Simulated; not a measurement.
# The substitutional impurity Ca_Sn in SnO2 (P4_2/mnm) at charge −1, part 2 of 2

How does the lattice of SnO2 (P4_2/mnm) respond to Ca_Sn at charge −1, and which states lie at the filling edge? The model is a cell of 72 host atoms with 1 Sn taken out and 1 Ca put in.

Plane-wave PAW DFT, r2SCAN and PBEsol; relaxation and single points of a defect supercell at fixed charge in a uniform background.

So far: The structure; Relaxation, r2SCAN.

**3. Single point on the relaxed structure**

Level of this step: plane-wave PAW DFT, r2SCAN; single point of a charged defect supercell on the structure relaxed with r2SCAN; PAW set soft_1.

Defect states can disperse in a cell of this size, so the energy is taken again at a 2×2×2 shifted mesh, on the relaxed structure. This run also reports how far each state near the gap is spread, and the spin density at the nuclei.

The sampling is now a 2×2×2 shifted mesh.

Input file qm1_M1.point/input.yaml:

```yaml
crystal:
  checkpoint: "../qm1_M1.relax.run"
  host: checkpoint
total_charge: -1
basis:
  ecutwfc: 500
  xc_grid: 2
hamiltonian:
  xc: r2scan
  pseudopotentials: { kind: paw, paw: { folder: soft_1 } }
kpoints:
  mp_grid: { grid: [2, 2, 2], shift: [0.5, 0.5, 0.5] }
magnetization:
  spin_polarized: true
  initial_magnetization: 1
  spin_locking: { lock_magnetization: hard }
scf:
  occupations: { method: fermi_dirac, width: 0.01 }
  max_iter: 80
output:
  forces: true
  eigenvalues: true
  charged_corrections:
    epsilon: [4.6, 4.6, 4.91]
    static_epsilon: [13.48, 13.48, 10.42]
    defect_position: [0.5, 0.5, 0.666667]
  eigenstates: { localisation: true }
  populations: true
  efg: {}
  band_densities: [{ bands: [v1, v1] }, { bands: [c1, c1] }]
  write_density: true
  write_potential: true
  volumetric_format: npy
checkpoint:
  read: "../qm1_M1.relax.run"
  write: "../qm1_M1.point.run"
  compress: false
  write_wavefunctions: false
  write_every: 100000
```

On the command line:

```sh
$ dft run input.yaml --threads 8 --pin off --max-ram 15073MiB --backend cpu --events-out ev --progress --plain --runs-dir out
```

Numbers of over 12 decimals in the logs are rounded to 6 here.

The program printed:

```text
[...]
crystal.checkpoint: the structure is that of <dir>, a `relax` run, at its step 5: its result, under r2scan at a charge of -1 e; 72 atoms read, 0 with a starting moment; crystal.structure_sha256 for this input is
Sn: output.efg is read without spin–orbit coupling, which moves field gradients at and beside such atoms by some per cent and up to a factor of two; PAW files take it under magnetization.noncollinear and magnetization.spin_orbit
[...]
Crystal: 72 atoms, lattice volume = 869.415 Å³
Basis set: ecut = 500 eV, 22119 PW (Γ), exchange–correlation on 144×144×144 points (8 copies of the dense FFT grid, shifted against one another)
Bands: 383, of which v1, the nominal top of the filled ones, is band 311 counted from 1 (310 counted from 0)
Symmetry: 1 space group operations
[...]
k-points: 4 of 8 (time reversal used)
[...]
Stability of the state it starts from, as read at its close in the collinear treatment: not read, because the mixer in use, unlike msr1, does not test its closes by its own steps (another_mixer); its run was given moments
Starting moments: Σ|m| = 1 μB on 72 of 72 sites; this step starts from the density that it was given
[...]
SCF iter  10: F=-168002.696471 eV  HF=-168002.696471 eV  |F-HF|=6.00e-9  |Δ(HF+E_count)|=  2.33e-10  Δρ=9.03e-7 (↑7.46e-7 ↓9.03e-7)  dr2=1.49e-8  dr2_τ=2.50e-10  dr2_m=5.81e-10  M=1.000 μB ∫|m|=1.175 μB  ethr=1.61e-11  ⟨swp⟩=16.4  Hψ=21122  notcnv=0
SCF 1 converged in 10 iterations: F = -168002.696471 eV  dr2 = 1.49e-8
[...]
this state was not tested for a lower state beside it, because the mixer in use, unlike msr1, does not test its closes by its own steps (another_mixer; see scf.mixing.algorithm and scf.lower_state_search)
SCF converged after 10 iterations
Magnetization: 1.0000 μB (311.0000 up, 310.0000 down)
Absolute magnetization: 1.1758 μB (∫|ρ↑−ρ↓|, with the PAW one-centre terms)
[...]
Per-site moments (μB) at R_I (Å): [(-0.000458498, 0.845596), (-0.000242006, 0.846094), (0.00946499, 0.848065), [... 69 left out ...]
Free energy (F): -168002.696471 eV
[...]
Internal energy: -168002.696442 eV  (E = F + TS)
E sigma→0 (E₀):  -168002.696457 eV
Entropy (-TS):   -0.000028 eV (-0.000 meV/atom)
Fermi energy:    8.718682 (↑ 10.214898, ↓ 8.717285) eV
[...]
--- Forces (eV/Å), atoms counted from 1 ---
  atom   1  Sn    -0.00341888    -0.00411669    -0.02565461
  atom   2  Sn     0.00443075     0.00486599     0.01161722
  [... 15 atoms left out ...]
  atom  18  O     -0.00522824    -0.00440849    -0.00706647
  [... 9 atoms left out ...]
  atom  28  O     -0.00025501    -0.00148807     0.00554415
  [... 5 atoms left out ...]
  atom  34  O      0.00064053    -0.00136382    -0.00657561
  [... 10 atoms left out ...]
  atom  45  O     -0.00258052     0.00084575     0.00428323
  [... 5 atoms left out ...]
  atom  51  O     -0.00174856     0.00134331    -0.00587898
  [... 1 atom left out ...]
  atom  53  O      0.00130445    -0.00016193    -0.00035148
  [... 2 atoms left out ...]
  atom  56  Sn    -0.01805224    -0.01510225     0.00320340
  [... 5 atoms left out ...]
  atom  62  Sn     0.01905398     0.01728387    -0.00255728
  [... 5 atoms left out ...]
  atom  68  Ca     0.00015830     0.00083945    -0.00131086
  [... 2 atoms left out ...]
  atom  71  O      0.00502697     0.00577990     0.00823643
  [... 1 atom left out ...]
  max |Σ_I F_I| component: 1.92e-3 eV/Å
--- PAW observables at the nuclei: V_zz in 10²¹ V/m², potentials from the cell's mean, atoms counted from 1 ---
  [... 34 lines on atoms farther from the defect left out ...]
  atom  18  O  V_zz =    +7.819590   η = 0.3693   by run symmetry: allowed
            electrostatic potential = -627.491508 V   contact ρ = 2156.043522 e/Å³   contact ρ_s (e/Å³): all electrons +0.059732, valence +0.177262
  [... 18 lines on atoms farther from the defect left out ...]
  atom  28  O  V_zz =    +9.040770   η = 0.1767   by run symmetry: allowed
[...]
atom  34  O  V_zz =    +9.029634   η = 0.1830   by run symmetry: allowed
[...]
atom  45  O  V_zz =    +9.033711   η = 0.1791   by run symmetry: allowed
[...]
atom  51  O  V_zz =    +9.034356   η = 0.1802   by run symmetry: allowed
[...]
atom  53  O  V_zz =    -9.863231   η = 0.1420   by run symmetry: allowed
[...]
atom  56  Sn V_zz =    +5.930128   η = 0.2476   by run symmetry: allowed
[...]
atom  62  Sn V_zz =    +5.942394   η = 0.2480   by run symmetry: allowed
[...]
atom  68  Ca V_zz =    +3.240289   η = 0.2153   by run symmetry: allowed
[...]
atom  71  O  V_zz =    +7.811641   η = 0.3670   by run symmetry: allowed
[...]
F Makov-Payne    = n/a  (the rows are of the electrons' constant alone; dft place-levels tells what screens the charge)
[...]
--- Band table (eV; the first three rows and the last of 8) ---
[...]
[... further k-points left out ...]
--- Löwdin populations: 72 sites ---
  site symbol       q [e]    m [muB]
     0     Sn     12.1507    -0.0023
     1     Sn     12.1483    -0.0013
  [... 15 atoms left out ...]
    17      O      6.9376     0.0745
  [... 9 atoms left out ...]
    27      O      6.9285     0.1118
  [... 5 atoms left out ...]
    33      O      6.9281     0.1128
  [... 10 atoms left out ...]
    44      O      6.9283     0.1123
  [... 5 atoms left out ...]
    50      O      6.9282     0.1124
  [... 1 atom left out ...]
    52      O      6.8643     0.0134
  [... 2 atoms left out ...]
    55     Sn     12.1579    -0.0083
  [... 5 atoms left out ...]
    61     Sn     12.1579    -0.0082
  [... 5 atoms left out ...]
    67     Ca      8.2330    -0.0015
  [... 2 atoms left out ...]
    70      O      6.9373     0.0750
  [... 1 atom left out ...]
  spilling = 0.005335 (of n_electrons = 621.000000)
--- Band densities, each state counted as filled ---
  window                                       electrons  max residual (eV)  cut levels
  bands: [v1, v1]                    1.000000 + 1.000000             1.4e-5           0
  bands: [c1, c1]                    1.000000 + 1.000000             2.7e-5           0
```

The job ended after 4.5 min (8 threads of Arm Neoverse V1, shared host; peak memory 11 GiB).

Under r2SCAN at a 2×2×2 shifted mesh the largest force component on this structure is 0.03 eV/Å.

From eigenstates.tsv, first k-point; energies on the run's zero. The participation number counts the atoms that a state is spread over, of 72; bands count from 0.

| spin | band | energy (eV) | occupation | participation | largest share on | share |
| --- | --- | --- | --- | --- | --- | --- |
| down | 304 | 8.284 | 1.00 | 25.9 | O18 | 0.10 |
| down | 305 | 8.398 | 1.00 | 22.9 | O51 | 0.09 |
| down | 306 | 8.405 | 1.00 | 14.3 | O34 | 0.13 |
| down | 307 | 8.513 | 1.00 | 10.4 | O71 | 0.20 |
| down | 308 | 8.553 | 1.00 | 14.0 | O51 | 0.13 |
| down | 309 | 8.630 | 1.00 | 10.4 | O45 | 0.15 |
| down | 310 | 8.807 | 0.00 | 19.5 | O34 | 0.10 |
| down | 311 | 11.825 | 0.00 | 68.1 | Sn1 | 0.02 |
| down | 312 | 13.236 | 0.00 | 46.4 | Sn32 | 0.04 |
| down | 313 | 13.452 | 0.00 | 49.9 | Sn13 | 0.04 |
| down | 314 | 13.541 | 0.00 | 59.8 | Sn7 | 0.03 |
| up | 305 | 8.257 | 1.00 | 32.3 | O18 | 0.06 |
| up | 306 | 8.272 | 1.00 | 32.0 | O34 | 0.06 |
| up | 307 | 8.344 | 1.00 | 21.0 | O18 | 0.09 |
| up | 308 | 8.353 | 1.00 | 17.3 | O28 | 0.09 |
| up | 309 | 8.376 | 1.00 | 19.9 | O28 | 0.09 |
| up | 310 | 8.619 | 1.00 | 42.4 | O28 | 0.05 |
| up | 311 | 11.808 | 0.00 | 68.0 | Sn1 | 0.02 |
| up | 312 | 13.218 | 0.00 | 46.3 | Sn32 | 0.04 |
| up | 313 | 13.436 | 0.00 | 49.9 | Sn13 | 0.04 |
| up | 314 | 13.528 | 0.00 | 59.7 | Sn7 | 0.03 |
| up | 315 | 13.978 | 0.00 | 57.7 | Sn25 | 0.03 |

Under r2SCAN at the first k-point of a 2×2×2 shifted mesh, the highest filled state is spin down, spread over 10 of 72 atoms, and the lowest empty one, 0.18 eV above it, is spin down, spread over 19 of 72 atoms.

Löwdin populations of the atoms near the centre, and their excess over far atoms of the same element, which can also hold differences between inequivalent host sites (the log counts sites from 0):

| atom | distance from the centre (Å) | electrons | excess |
| --- | --- | --- | --- |
| Ca68 | 0.01 | 8.233 | - |
| O18 | 2.18 | 6.938 | 0.070 |
| O71 | 2.19 | 6.937 | 0.070 |
| O51 | 2.23 | 6.928 | 0.061 |
| O34 | 2.24 | 6.928 | 0.061 |
| O45 | 2.24 | 6.928 | 0.061 |
| O28 | 2.25 | 6.928 | 0.061 |
| Sn56 | 3.20 | 12.158 | 0.009 |

The largest moments in the atoms' spheres: O34 0.10, O51 0.10, O45 0.10, O28 0.10, O71 0.07, O18 0.07 μB.

Contact couplings A = (2/3) μ0 ge μB gN μN ρs / (2S h), for each element's most abundant magnetic isotope:

| atom | isotope | distance from the centre (Å) | contact spin density (e/Å³) | A (MHz) |
| --- | --- | --- | --- | --- |
| Sn56 | 119Sn | 3.20 | -0.375 | 93.1 |
| Sn62 | 119Sn | 3.21 | -0.374 | 92.8 |
| Sn31 | 119Sn | 3.74 | -0.265 | 65.8 |
| Sn49 | 119Sn | 3.73 | -0.264 | 65.6 |
| Sn43 | 119Sn | 3.73 | -0.264 | 65.6 |
| Sn25 | 119Sn | 3.74 | -0.263 | 65.4 |
| Sn61 | 119Sn | 3.75 | -0.215 | 53.4 |
| Sn67 | 119Sn | 3.75 | -0.214 | 53.2 |
| Sn13 | 119Sn | 3.74 | -0.214 | 53.2 |
| Sn7 | 119Sn | 3.74 | -0.213 | 53.0 |

Spin density in the ab plane at fractional z = 0.667, through the centre, with atoms of Sn and O and Ca within 0.45 Å of it.

Values in units of 1e-2 e/Å³, 13 rows by 16 columns, each cell a mean:
```
 0.0  0.0  0.0  0.0  0.1  0.2  0.0  0.0  0.0  0.0  0.0  0.0  0.1  0.1  0.0  0.0
 0.0  0.0  0.0  0.0  0.3  1.7  0.4  0.0  0.0  0.0  0.0  0.0  0.2  1.2  0.4  0.0
 0.0  0.0  0.0  0.0  0.0  0.9  1.0  0.1  0.0  0.1  0.2  0.0  0.0  0.3  0.6  0.1
 0.0  0.3  0.6  0.0  0.0  0.0  0.0  0.0  0.0  1.4  6.0  0.5  0.0  0.0  0.0  0.0
 0.0  0.5  1.7  1.1  0.0  0.0  0.0  0.0  0.0  0.9  7.0  6.9  0.5  0.0  0.0  0.0
 0.0  0.0  0.2  0.2  0.0  0.0  0.0  0.0 -0.1 -0.1  0.5  0.9  0.2  0.0  0.0  0.0
 0.0  0.0  0.0  0.0  0.0  0.0 -0.1 -0.1 -0.1 -0.1  0.0  0.0  0.0  0.0  0.0  0.0
 0.0  0.0  0.0  0.1  1.5  2.7  0.0 -0.1  0.0  0.0  0.0  0.0  0.3  0.8  0.0  0.0
 0.0  0.0  0.0  0.2  2.9  9.9  3.8  0.1  0.0  0.0  0.0  0.0  0.4  1.6  1.2  0.1
 0.0  0.0  0.0  0.0  0.0  2.1  1.6  0.1  0.0  0.1  0.1  0.0  0.0  0.1  0.2  0.0
 0.0  0.5  1.0  0.1  0.0  0.0  0.0  0.0  0.0  0.5  1.8  0.2  0.0  0.0  0.0  0.0
 0.0  0.1  0.8  0.5  0.0  0.0  0.0  0.0  0.0  0.0  1.0  0.7  0.0  0.0  0.0  0.0
 0.0  0.0  0.0  0.0  0.0  0.0  0.0  0.0  0.0  0.0  0.0  0.0  0.0  0.0  0.0  0.0
```
Columns run along a (9.5 Å), rows up along b (9.5 Å). Atoms in or near the plane, at fractional coordinates: Sn at (0.00, 0.00), O at (0.15, 0.15), O at (0.34, 0.34), Sn at (0.00, 0.50), O at (0.15, 0.65), O at (0.35, 0.85), Sn at (0.50, 0.00), O at (0.65, 0.15), O at (0.85, 0.35), Ca at (0.50, 0.50), O at (0.66, 0.66), O at (0.85, 0.85).

Valence density in the ab plane at fractional z = 0.667, through the centre, with atoms of Sn and O and Ca within 0.45 Å of it. It is the smooth field of the valence electrons, not physical close to the nuclei.

Ten even steps from '0' (0 e/Å³) to '9' (11 e/Å³), each cell a mean:
```
740000000000376200000000026
110000000000111000000001001
000000002421000000000134200
000000003641000000000156300
000000001320000000000022100
000000000000000000000000000
000110000000000001210000000
001353000000000015520000000
001363000000000014520000000
000111000000000001100000000
420000000000132100000000013
951000000001354200000000027
740000000000244100000000026
110000000000011000000000001
000000002310000000000133100
000000014630000000000156200
000000002420000000000023100
000000000000000000000000000
000110000000000001100000000
001352000000000025410000000
001463000000000025510000000
000121000000000011100000000
420000000000243100000000013
951000000001598300000000027
```
Columns run along a (9.5 Å), rows up along b (9.5 Å). Atoms in or near the plane, at fractional coordinates: Sn at (0.00, 0.00), O at (0.15, 0.15), O at (0.34, 0.34), Sn at (0.00, 0.50), O at (0.15, 0.65), O at (0.35, 0.85), Sn at (0.50, 0.00), O at (0.65, 0.15), O at (0.85, 0.35), Ca at (0.50, 0.50), O at (0.66, 0.66), O at (0.85, 0.85).

Electrostatic potential energy in the ab plane at fractional z = 0.667, through the centre, with atoms of Sn and O and Ca within 0.45 Å of it. With pseudopotentials it is smooth inside the atoms' cores, unlike the true potential.

Ten even steps from '0' (-31 eV) to '9' (16 eV), each cell a mean:
```
953799999973487358999998537
235899999776322478999976642
678999983126766789999610377
999999971005999999999500279
999999884138999999998732599
999998888899999999988889999
999646889999999984368899999
996101799999999950028999999
886001799999989951038999988
357546999998766786689999864
534799999986200479999998624
963699999984000168999998439
853799999985000278999998537
235899999887533689999987742
678999983248888899999611477
999999950017999999998400289
999999971038999999998622599
999998887789999999988888999
999757889999999985588899999
996102799999999830048999999
885002799998888830049999988
356436999987534664589999864
534799999974254268999998624
963799999973699348999998439
```
Columns run along a (9.5 Å; values clipped at the 3rd and 97th percentile), rows up along b (9.5 Å). Atoms in or near the plane, at fractional coordinates: Sn at (0.00, 0.00), O at (0.15, 0.15), O at (0.34, 0.34), Sn at (0.00, 0.50), O at (0.15, 0.65), O at (0.35, 0.85), Sn at (0.50, 0.00), O at (0.65, 0.15), O at (0.85, 0.35), Ca at (0.50, 0.50), O at (0.66, 0.66), O at (0.85, 0.85).

**4. Single point, PBEsol**

PBEsol on the same structure is run to see how far the result rests on the functional, though not on the errors that semilocal functionals share; the sampling changes too, to one point at (¼, ¼, ¼), so differences hold both changes.

The sampling is now one point at (¼, ¼, ¼).

Input file qm1_M1.pbesol/input.yaml:

```yaml
crystal:
  checkpoint: "../qm1_M1.relax.run"
  host: checkpoint
total_charge: -1
basis:
  ecutwfc: 420
  xc_grid: 2
hamiltonian:
  xc: pbesol
  pseudopotentials: { kind: paw, paw: { folder: soft_1 }, xc_functional: pbe }
kpoints:
  mp_grid: { grid: [1, 1, 1], shift: [0.25, 0.25, 0.25] }
magnetization:
  spin_polarized: true
  initial_magnetization: 1
  spin_locking: { lock_magnetization: hard }
scf:
  occupations: { method: fermi_dirac, width: 0.01 }
  max_iter: 80
output:
  forces: true
  eigenvalues: true
  charged_corrections:
    epsilon: [4.6, 4.6, 4.91]
    static_epsilon: [13.48, 13.48, 10.42]
    defect_position: [0.5, 0.5, 0.666667]
checkpoint:
  write: "../qm1_M1.pbesol.run"
  compress: false
  write_wavefunctions: false
  write_every: 100000
```

The program printed:

```text
[...]
Crystal: 72 atoms, lattice volume = 869.415 Å³
Basis set: ecut = 420 eV, 16953 PW (Γ), exchange–correlation on 128×128×144 points (8 copies of the dense FFT grid, shifted against one another)
Bands: 383, of which v1, the nominal top of the filled ones, is band 311 counted from 1 (310 counted from 0)
Symmetry: 1 space group operations
[...]
k-points: 1
[...]
Starting moments: Σ|m| = 1 μB on 72 of 72 sites
[...]
SCF iter   1: F=—  HF=-165562.905639 eV  |F-HF|=—  |Δ(HF+E_count)|=         —  Δρ=3.44e-2 (↑3.44e-2 ↓3.40e-2)  dr2=4.56e1  dr2_m=3.77e-2  M=1.000 μB ∫|m|=1.042 μB  β_m=0.30  ethr=3.10e-3  ⟨swp⟩=8.0  Hψ=3532  notcnv=0  defer=64
[...]
atom   1  Sn     0.00839811     0.00773598    -0.00668530
  atom   2  Sn     0.00159811     0.00211629    -0.01198335
  [... 15 atoms left out ...]
  atom  18  O      0.12067919     0.12151076    -0.00068424
  [... 9 atoms left out ...]
  atom  28  O      0.08299980    -0.08576917     0.15539167
  [... 5 atoms left out ...]
  atom  34  O      0.08492236    -0.08435984    -0.15613023
  [... 10 atoms left out ...]
  atom  45  O     -0.08679563     0.08402709     0.15395297
  [... 5 atoms left out ...]
  atom  51  O     -0.08459063     0.08543373    -0.15563476
  [... 1 atom left out ...]
  atom  53  O      0.02518845     0.01392980    -0.00077291
  [... 2 atoms left out ...]
  atom  56  Sn    -0.00535078    -0.00217136    -0.01997042
  [... 5 atoms left out ...]
  atom  62  Sn     0.00629378     0.00413292     0.01981625
  [... 5 atoms left out ...]
  atom  68  Ca    -0.00009883     0.00049735    -0.00097190
  [... 2 atoms left out ...]
  atom  71  O     -0.12110280    -0.12034648     0.00171929
  [... 1 atom left out ...]
  max |Σ_I F_I| component: 1.30e-5 eV/Å
[...]
--- Band table (eV) ---
[...]
[key lines of the parts left out:]
SCF converged after 19 iterations
Magnetization: 1.0000 μB (311.0000 up, 310.0000 down)
Free energy (F): -165551.841238 eV
Fermi energy:    9.006676 (↑ 10.171636, ↓ 8.969509) eV
```

Run time: 56 s. Hardware: 8 threads; peak memory 3.3 GiB; 7.2 min of CPU time.

Under PBEsol at one point at (¼, ¼, ¼) the largest force component on this structure is 0.16 eV/Å, so it isn't at rest in these settings. Filled and empty levels lie 0.11 eV apart, against 0.18 eV under r2SCAN at the same k-points.

The largest moments in the atoms' spheres: O34 0.08, O51 0.08, O45 0.08, O28 0.08, O71 0.05, O18 0.05 μB.

From the caveats of place-levels on the r2SCAN run of this state at a 2×2×2 shifted mesh, each cut to its opening words:

- charge −1 (1 μB): it parts from the run at its places by a charge that spreads by about 4.6 Å along one vector (1.7 Å or more is wide), by its potential at epsilon [4.6, 4.6, [...]
- charge −1 (1 μB): flagged: stability check not made

**5. Results**

```yaml
charge: −1
total_moment: 1.00 μB, locked in the input
energy_gained_in_the_first_finished_relaxation_of_this_state_as_set_up: 3.27 eV, from the randomly displaced start
largest_displacement_from_the_ideal_sites_r2scan: 0.18 Å
neighbours_of_ca68_r2scan: O 2.19, O 2.19, O 2.24, O 2.24, O 2.24, O 2.24 Å
correction_by_place_levels_image_charge_and_alignment_r2scan: 0.33 eV
move_of_ca68_off_its_site: 0.00 Å
highest_filled_state_at_the_first_k_point: spin down, spread over 10 of 72 atoms
lowest_empty_state_at_the_first_k_point: 0.18 eV above it, spin down, spread over 19 of 72 atoms
largest_moment_in_an_atom_s_sphere: 0.10 μB on O34; 3 others come within a tenth of that
largest_contact_hyperfine_coupling: 93 MHz (119Sn, Sn56)
largest_moment_in_an_atom_s_sphere: 0.08 μB on O34; 3 others come within a tenth of that
```

At charge −1 the cell relaxes by 3.27 eV from its start (a figure that depends in part on that start) in its first finished relaxation; after the last one (r2SCAN) atoms stand up to 0.18 Å from the ideal sites; at the first k-point the highest filled state is spread over 10 of 72 atoms and the lowest empty one lies 0.18 eV above it. place-levels (r2SCAN) holds charge −1 at 1 μB, and puts (0/−1) at 0.02 eV and (−1/−2) at 0.44 eV above the valence top, with a gap of 1.80 eV. The energy fell by 3.268 eV from the randomly displaced start; against the sites as typed, O34 ends farthest off, by 0.18 Å, once the mean shift is taken out. Against a neutral run at the same places, place-levels reads the difference in charge as wide (4.62 Å where it is widest against the cell, wide from 1.66 Å); the carrier so read can be that of either run. Keep in mind: r2SCAN makes the gap too small and tends to spread out bound carriers; spin–orbit coupling, which can matter with heavy atoms, is left out.

[Logs are printed without paths, hosts, clocks, repeated set-up lines and the standing remarks that a program may print on its own settings, such as how far it seeks lower states.]

[Hosts, paths, dates, database ids (printed as entryN), source tags and the programs' standing remarks are cut or masked in the printed files.]

[A defect's name tells the site on which it was built; relaxed atoms can leave that site.]

[For some hosts the program warned that the k-mesh of the response run may be too coarse for force constants and the static dielectric constant; such warnings are not shown here.]
